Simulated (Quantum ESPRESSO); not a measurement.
# Magnetic state of MnSb from several starts, part 2 of 2

A self-consistent run ends on one state, which hangs on the start. Several orders of MnSb are started in Quantum ESPRESSO and their energies compared.

Quantum ESPRESSO 7.5; PBEsol; plane waves with GBRV 1.5 PBEsol potentials, no spin-orbit coupling.

So far, absolute magnetization (μB): step 2 (run 1 (ferro ++)) 7.57.

### 3. Run 2, typed as antiferro q=(0,1/2,0) +−−+

The cell is doubled to 8 atoms to hold this order. The wavevector q is in fractions of the reciprocal vectors of the crystal's primitive cell, as the cells of these inputs are built from it; moments change sign between cells as cos(2π q·R).

pw.in

```
&CONTROL
  calculation = 'scf'
  prefix = 'pwscf'
  outdir = './tmp'
  pseudo_dir = './pseudo'
  disk_io = 'nowf'
/
&SYSTEM
  ibrav = 0
  celldm(1) = 8
  nat = 8
  ntyp = 3
  ecutwfc = 40
  ecutrho = 280
  nbnd = 74
  occupations = 'smearing'
  smearing = 'fd'
  degauss = 0.00734986
  nspin = 2
  starting_magnetization(1) = 0.2333
  starting_magnetization(2) = -0.2333
  starting_magnetization(3) = 0
/
&ELECTRONS
  conv_thr = 1.6d-08
  electron_maxstep = 150
  mixing_beta = 0.3
/
ATOMIC_SPECIES
Mn1    54.9380 mn_pbesol_v1.5.uspp.F.UPF
Mn2    54.9380 mn_pbesol_v1.5.uspp.F.UPF
Sb    121.7600 sb_pbesol_v1.4.uspp.F.UPF
CELL_PARAMETERS alat
   0.9779332694938    0.0000000000000    0.0000000000000
  -0.9779332694938    1.6938301091906    0.0000000000000
   0.0000000000000    0.0000000000000    1.3676892826979
ATOMIC_POSITIONS crystal
Mn1     0.0000000000    0.0000000000    0.0000000000
Mn2     0.0000000000    0.5000000000    0.0000000000
Mn2     0.0000000000    0.0000000000    0.5000000000
Mn1     0.0000000000    0.5000000000    0.5000000000
Sb      0.3333333333    0.3333333334    0.2500000000
Sb      0.3333333333    0.8333333333    0.2500000000
Sb      0.6666666667    0.1666666666    0.7500000000
Sb      0.6666666667    0.6666666666    0.7500000000
K_POINTS automatic
12 6 8 0 0 0
```

Run with:

```console
> OMP_NUM_THREADS=1 mpirun -n 4 pw.x -nk 4 -in pw.in > pw.out
```

What it wrote:

```text
[banner, memory and clock lines left out]
Program PWSCF v.7.5 starts

     Message from routine setup:
     using ibrav=0 with symmetry is DISCOURAGED, use correct ibrav instead

     bravais-lattice index     =            0
     lattice parameter (alat)  =       8.0000  a.u.
     unit-cell volume          =    1159.9425 (a.u.)^3
     number of atoms/cell      =            8
     number of atomic types    =            3
     number of electrons       =       120.00
     number of Kohn-Sham states=           74
     kinetic-energy cutoff     =      40.0000  Ry
     charge density cutoff     =     280.0000  Ry
     scf convergence threshold =      1.6E-08
     mixing beta               =       0.3000
     number of iterations used =            8  plain     mixing
     Exchange-correlation= SLA  PW   PSX  PSC
                           (   1   4  10   8   0   0   0)

     celldm(1)=   8.000000  celldm(2)=   0.000000  celldm(3)=   0.000000
     celldm(4)=   0.000000  celldm(5)=   0.000000  celldm(6)=   0.000000

     crystal axes: (cart. coord. in units of alat)
               a(1) = (   0.977933   0.000000   0.000000 )
               a(2) = (  -0.977933   1.693830   0.000000 )
               a(3) = (   0.000000   0.000000   1.367689 )

     reciprocal axes: (cart. coord. in units 2 pi/alat)
               b(1) = (  1.022565  0.590378 -0.000000 )
               b(2) = (  0.000000  0.590378  0.000000 )
               b(3) = (  0.000000 -0.000000  0.731160 )

     PseudoPot. # 1 for Mn read from file:
     mn_pbesol_v1.5.uspp.F.UPF
     Pseudo is Ultrasoft + core correction, Zval = 15.0

     PseudoPot. # 2 for Mn read from file:
     mn_pbesol_v1.5.uspp.F.UPF
     Pseudo is Ultrasoft + core correction, Zval = 15.0

     PseudoPot. # 3 for Sb read from file:
     sb_pbesol_v1.4.uspp.F.UPF
     Pseudo is Ultrasoft + core correction, Zval = 15.0

     atomic species   valence    mass     pseudopotential
     Mn1              15.00    54.93800     Mn( 1.00)
     Mn2              15.00    54.93800     Mn( 1.00)
     Sb               15.00   121.76000     Sb( 1.00)

     Starting magnetic structure
     atomic species   magnetization
     Mn1             0.233
     Mn2            -0.233
     Sb              0.000

      8 Sym. Ops., with inversion, found ( 4 have fractional translation)

   Cartesian axes

     site n.     atom                  positions (alat units)
         1        Mn1    tau(   1) = (   0.0000000   0.0000000   0.0000000  )
         2        Mn2    tau(   2) = (  -0.4889666   0.8469151   0.0000000  )
         3        Mn2    tau(   3) = (   0.0000000   0.0000000   0.6838446  )
         4        Mn1    tau(   4) = (  -0.4889666   0.8469151   0.6838446  )
         5        Sb     tau(   5) = (  -0.0000000   0.5646100   0.3419223  )
         6        Sb     tau(   6) = (  -0.4889666   1.4115251   0.3419223  )
         7        Sb     tau(   7) = (   0.4889666   0.2823050   1.0257670  )
         8        Sb     tau(   8) = (   0.0000000   1.1292201   1.0257670  )

     number of k points=   125  Fermi-Dirac smearing, width (Ry)=  0.0073

     Number of k-points >= 100: set verbosity='high' to print them.

     Dense  grid:    91767 G-vectors     FFT dimensions: (  45,  90,  60)

     Smooth grid:    39637 G-vectors     FFT dimensions: (  32,  64,  48)

     Check: negative core charge=   -0.000030
     Generating pointlists ...
     new r_m :   0.2723 (alat units)  2.1782 (a.u.) for type    1
     new r_m :   0.2723 (alat units)  2.1782 (a.u.) for type    2
     new r_m :   0.2723 (alat units)  2.1782 (a.u.) for type    3

     Initial potential from superposition of free atoms

     starting charge     113.9996, renormalised to     120.0000
     Starting wfcs are   88 randomized atomic wfcs

     Self-consistent Calculation

     iteration #  1     ecut=    40.00 Ry     beta= 0.30
     Davidson diagonalization with overlap
     ethr =  1.00E-02,  avg # of iterations =  3.7

     total energy              =   -1577.08027488 Ry
     estimated scf accuracy    <      21.80625452 Ry

     total magnetization       =     0.00 Bohr mag/cell
     absolute magnetization    =     8.88 Bohr mag/cell

     iteration #  2     ecut=    40.00 Ry     beta= 0.30
     Davidson diagonalization with overlap
     ethr =  1.00E-02,  avg # of iterations =  4.1

     total energy              =   -1578.50153218 Ry
     estimated scf accuracy    <      30.90004117 Ry

     total magnetization       =     0.01 Bohr mag/cell
     absolute magnetization    =     4.92 Bohr mag/cell

     [... further iterations left out ...]

     iteration # 13     ecut=    40.00 Ry     beta= 0.30
     Davidson diagonalization with overlap
     ethr =  2.60E-09,  avg # of iterations =  3.2

     total energy              =   -1582.65411308 Ry
     estimated scf accuracy    <       0.00000006 Ry

     total magnetization       =    -0.00 Bohr mag/cell
     absolute magnetization    =    14.86 Bohr mag/cell

     iteration # 14     ecut=    40.00 Ry     beta= 0.30
     Davidson diagonalization with overlap
     ethr =  4.80E-11,  avg # of iterations =  4.1

     Magnetic moment per site  (integrated on atomic sphere of radius R)
     atom   1 (R=0.272)  charge= 13.7116  magn=  3.4160
     atom   2 (R=0.272)  charge= 13.7116  magn= -3.4162
     atom   3 (R=0.272)  charge= 13.7116  magn= -3.4162
     atom   4 (R=0.272)  charge= 13.7116  magn=  3.4160
     atom   5 (R=0.272)  charge= 12.4802  magn=  0.0000
     atom   6 (R=0.272)  charge= 12.4802  magn=  0.0000
     atom   7 (R=0.272)  charge= 12.4802  magn=  0.0000
     atom   8 (R=0.272)  charge= 12.4802  magn=  0.0000

     End of self-consistent calculation

     Number of k-points >= 100: set verbosity='high' to print the bands.

     the Fermi energy is    12.0209 ev

!    total energy              =   -1582.65411315 Ry
     estimated scf accuracy    <       0.00000001 Ry
     smearing contrib. (-TS)   =      -0.01394079 Ry
     internal energy E=F+TS    =   -1582.64017237 Ry

     The total energy is F=E-TS. E is the sum of the following terms:
     one-electron contribution =    -796.31882239 Ry
     hartree contribution      =     456.36495475 Ry
     xc contribution           =    -279.90170118 Ry
     ewald contribution        =    -962.78460355 Ry

     total magnetization       =    -0.00 Bohr mag/cell
     absolute magnetization    =    14.86 Bohr mag/cell

     convergence has been achieved in  14 iterations
```

Elapsed: 11 min, on 4 MPI ranks of Intel Xeon at 2.70GHz, shared host; peak memory 2.2 GiB; 44 min of CPU time.

Spin moment in the atom's sphere by atom:

```
atom  spin moment in the atom's sphere (μB)
 Mn1                                   3.42
 Mn2                                  -3.42
 Mn3                                  -3.42
 Mn4                                   3.42
 Sb5                                   0.00
 Sb6                                   0.00
 Sb7                                   0.00
 Sb8                                   0.00
```

Numbers from this step:

* smearing term TS: 0.1897 eV
* magnetization: 0 μB
* absolute magnetization: 14.86 μB
* final state: antiferromagnetic

### 4. Run 3 (antiferro q=(0,0,1/2) +−+−)

The cell is doubled to 8 atoms to hold this order.

pw.in

```
&CONTROL
  calculation = 'scf'
  prefix = 'pwscf'
  outdir = './tmp'
  pseudo_dir = './pseudo'
  disk_io = 'nowf'
/
&SYSTEM
  ibrav = 0
  celldm(1) = 8
  nat = 8
  ntyp = 3
  ecutwfc = 40
  ecutrho = 280
  nbnd = 74
  occupations = 'smearing'
  smearing = 'fd'
  degauss = 0.00734986
  nspin = 2
  starting_magnetization(1) = 0.2333
  starting_magnetization(2) = -0.2333
  starting_magnetization(3) = 0
/
&ELECTRONS
  conv_thr = 1.6d-08
  electron_maxstep = 150
  mixing_beta = 0.3
/
ATOMIC_SPECIES
Mn1    54.9380 mn_pbesol_v1.5.uspp.F.UPF
Mn2    54.9380 mn_pbesol_v1.5.uspp.F.UPF
Sb    121.7600 sb_pbesol_v1.4.uspp.F.UPF
CELL_PARAMETERS alat
   0.9779332694938    0.0000000000000    0.0000000000000
  -0.4889666347469    0.8469150545953    0.0000000000000
   0.0000000000000    0.0000000000000    2.7353785653958
ATOMIC_POSITIONS crystal
Mn1     0.0000000000    0.0000000000    0.0000000000
Mn2     0.0000000000    0.0000000000    0.5000000000
Mn1     0.0000000000    0.0000000000    0.2500000000
Mn2     0.0000000000    0.0000000000    0.7500000000
Sb      0.3333333333    0.6666666667    0.1250000000
Sb      0.3333333333    0.6666666667    0.6250000000
Sb      0.6666666667    0.3333333333    0.3750000000
Sb      0.6666666667    0.3333333333    0.8750000000
K_POINTS automatic
12 12 4 0 0 0
```

What it wrote:

```text
     [... lines left out ...]
Program PWSCF v.7.5 starts
     [... lines left out ...]
     number of atoms/cell      =            8
     [... lines left out ...]
     number of electrons       =       120.00
     number of Kohn-Sham states=           74
     kinetic-energy cutoff     =      40.0000  Ry
     charge density cutoff     =     280.0000  Ry
     scf convergence threshold =      1.6E-08
     [... lines left out ...]
     12 Sym. Ops. (no inversion) found ( 6 have fractional translation)
     [... lines left out ...]
     number of k points=    57  Fermi-Dirac smearing, width (Ry)=  0.0073
     [... lines left out ...]
     iteration # 17     ecut=    40.00 Ry     beta= 0.30
     [... lines left out ...]
     Magnetic moment per site  (integrated on atomic sphere of radius R)
     atom   1 (R=0.272)  charge= 13.7130  magn=  3.3769
     atom   2 (R=0.272)  charge= 13.7130  magn= -3.3767
     atom   3 (R=0.272)  charge= 13.7130  magn=  3.3769
     atom   4 (R=0.272)  charge= 13.7130  magn= -3.3767
     atom   5 (R=0.272)  charge= 12.4619  magn= -0.1193
     atom   6 (R=0.272)  charge= 12.4619  magn=  0.1193
     atom   7 (R=0.272)  charge= 12.4766  magn= -0.0000
     atom   8 (R=0.272)  charge= 12.4766  magn= -0.0000
     [... lines left out ...]
     the Fermi energy is    12.0403 ev
!    total energy              =   -1582.67106241 Ry
     estimated scf accuracy    <          6.1E-09 Ry
     smearing contrib. (-TS)   =      -0.01350122 Ry
     [... lines left out ...]
     total magnetization       =     0.00 Bohr mag/cell
     absolute magnetization    =    14.79 Bohr mag/cell
     convergence has been achieved in  17 iterations
```

The job ended after 6.8 min (4 MPI ranks; peak memory 1.4 GiB).

Spin moment in the atom's sphere by atom:

```csv
atom,spin moment in the atom's sphere (μB)
Mn1,3.38
Mn2,-3.38
Mn3,3.38
Mn4,-3.38
Sb5,-0.12
Sb6,0.12
Sb7,0.00
Sb8,0.00
```

Numbers from this step:

```
smearing term TS       : 0.1837 eV
magnetization          : 0 μB
absolute magnetization : 14.79 μB
final state            : antiferromagnetic
```

### 5. Energies of the orders

An order is kept where moments of 0.15 μB or more survive with the typed signs; meshes match where a doubled cell samples the same k points as the first cell.

Orders:

| start | final state | typed order kept | energy over the lowest (meV a seeded atom) | largest site moment (μB) | net moment (μB a cell of the first run) | mesh matched | CPU time (s) |
| --- | --- | --- | --- | --- | --- | --- | --- |
| ferro ++ | ferromagnetic | yes | 0 | 3.435 | 6.722 | yes | 570.9 |
| antiferro q=(0,1/2,0) +--+ | antiferromagnetic | yes | 101.8 | 3.416 | 0 | yes | 2618 |
| antiferro q=(0,0,1/2) +-+- | antiferromagnetic | yes | 44.1 | 3.377 | 0 | yes | 1619 |

### 6. Energy mapping

E = −Σ J e·e over ordered pairs of unit vectors, so each pair counts twice. As many shells are taken as there are differences of energy, so the couplings are solved for and no residual tests the model; further shells are folded in, and shells whose pairs keep their relative signs in all orders cancel and are not probed. Couplings from the energies:

```
 pair  distance (Å)  neighbours an atom  J (meV)
Mn-Mn         2.895                   2    22.05
Mn-Mn          4.14                   6    1.694
```

### 7. Outcome

| Quantity | Value |
| --- | --- |
| lowest state found | ferromagnetic (from ferro ++) |
| largest site moment | 3.44 μB |
| next state with moments | antiferromagnetic, 44.1 meV a seeded atom higher |
| J of the weightiest shell (Mn-Mn, 2.90 Å; E = −Σ J e·e, ordered pairs) | 22.0 meV |

In words: The largest moment changes by 1.7 % between the kept orders, as for well localised moments. This is the lowest of 3 collinear or spinless starts, no proof of the ground state. Energies are free energies at an electronic temperature of 1160 K, which lowers moments and differences where the moments are itinerant.

[Logs and program files are shortened in this print: banners, set-up blocks, solver, clock and traceback lines can be left out without a mark of their own.]

[Logs are printed without paths, hosts, clocks, repeated set-up lines and the standing remarks that a program may print on its own settings, such as how far it seeks lower states.]

[Hosts, paths, dates, database ids (printed as entryN), source tags and the programs' standing remarks are cut or masked in the printed files.]

[Where a cell is said to come from a database of computed structures, the database is the Materials Project.]
